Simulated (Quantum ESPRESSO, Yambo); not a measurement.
A series of runs on ZnSe (Stilleite).

```cif
data_structure
_symmetry_space_group_name_H-M 'P 1'
_symmetry_Int_Tables_number 1
_cell_length_a 4.0076
_cell_length_b 4.0076
_cell_length_c 4.0076
_cell_angle_alpha 60.000
_cell_angle_beta 60.000
_cell_angle_gamma 60.000
_cell_volume 45.51
loop_
_atom_site_label
_atom_site_type_symbol
_atom_site_fract_x
_atom_site_fract_y
_atom_site_fract_z
_atom_site_occupancy
Zn1 Zn 0.00000 0.00000 0.00000 1
Se2 Se 0.25000 0.25000 0.25000 1
```

The cell and positions come from the Crystallography Open Database and are kept as given unless a step says otherwise.

G0W0 on PBE (4×4×4 mesh, Godby-Needs plasmon pole) with the screening cutoff raised and the other setting held. Program: Yambo 5.3.0.

| run | 1000 × cutoff^(−3/2) (eV^(−3/2)) | G0W0 gap (eV) |
| --- | --- | --- |
| 125 bands, screening to 442.2 eV | 0.1075 | 2.050 |
| 125 bands, screening to 353.7 eV | 0.1503 | 2.047 |
| 125 bands, screening to 285.7 eV | 0.2071 | 2.044 |
| 125 bands, screening to 88.4 eV | 1.203 | 2.014 |

**Question.** Fit the values against 1000 × cutoff^(−3/2) by a straight line and predict the withheld run, 125 bands, screening to 142.9 eV (1000 × cutoff^(−3/2) = 0.5854). How good is the prediction?

Least squares: the means are x = 0.417 and y = 2.039 eV; Σ(x − x̄)(y − ȳ) = -0.02561 and Σ(x − x̄)² = 0.829, so the slope is -0.0309.

G0W0: 2.052 −0.0309 x eV, with an r.m.s. residual of 0.001 eV. It predicts 2.033 eV; the run gave 2.040 eV, a miss of +0.007 eV, 20 % of the range of the series. The form holds roughly.

An intercept here is a limit in this one setting alone. Bands and cutoff are coupled, so one setting never gives the basis limit.

Limits: not at the basis limit; no spin-orbit coupling; coarse k mesh.

Measured cost of this study's runs, whether or not they are used above (PBE, ZnSe, 2 atoms, cutoff 104 Ry), all on 4 MPI ranks of Arm Neoverse V2, shared host:

| program | run | k-mesh | bands | wall time |
| --- | --- | --- | --- | --- |
| Quantum ESPRESSO's pw.x | SCF | 6×6×6 | – | 11 s |
| Quantum ESPRESSO's pw.x | states at fixed density | 4×4×4 | 430 | 66 s |

Each time is that of one step. Some steps read the files of earlier runs, which need not all be listed here.

[Paths, hosts, dates, memory and timing lines, banners, echoed tables and standing remarks are left out of the program output.]

[Logs are printed without paths, hosts, clocks, repeated set-up lines and the standing remarks that a program may print on its own settings, such as how far it seeks lower states.]

[Runs of the session that timed out or met a known fault of the program may be left out.]

[Hosts, paths, dates, database ids (printed as entryN), source tags and the programs' standing remarks are cut or masked in the printed files.]

[This study's Quantum ESPRESSO runs used version 7.5.]
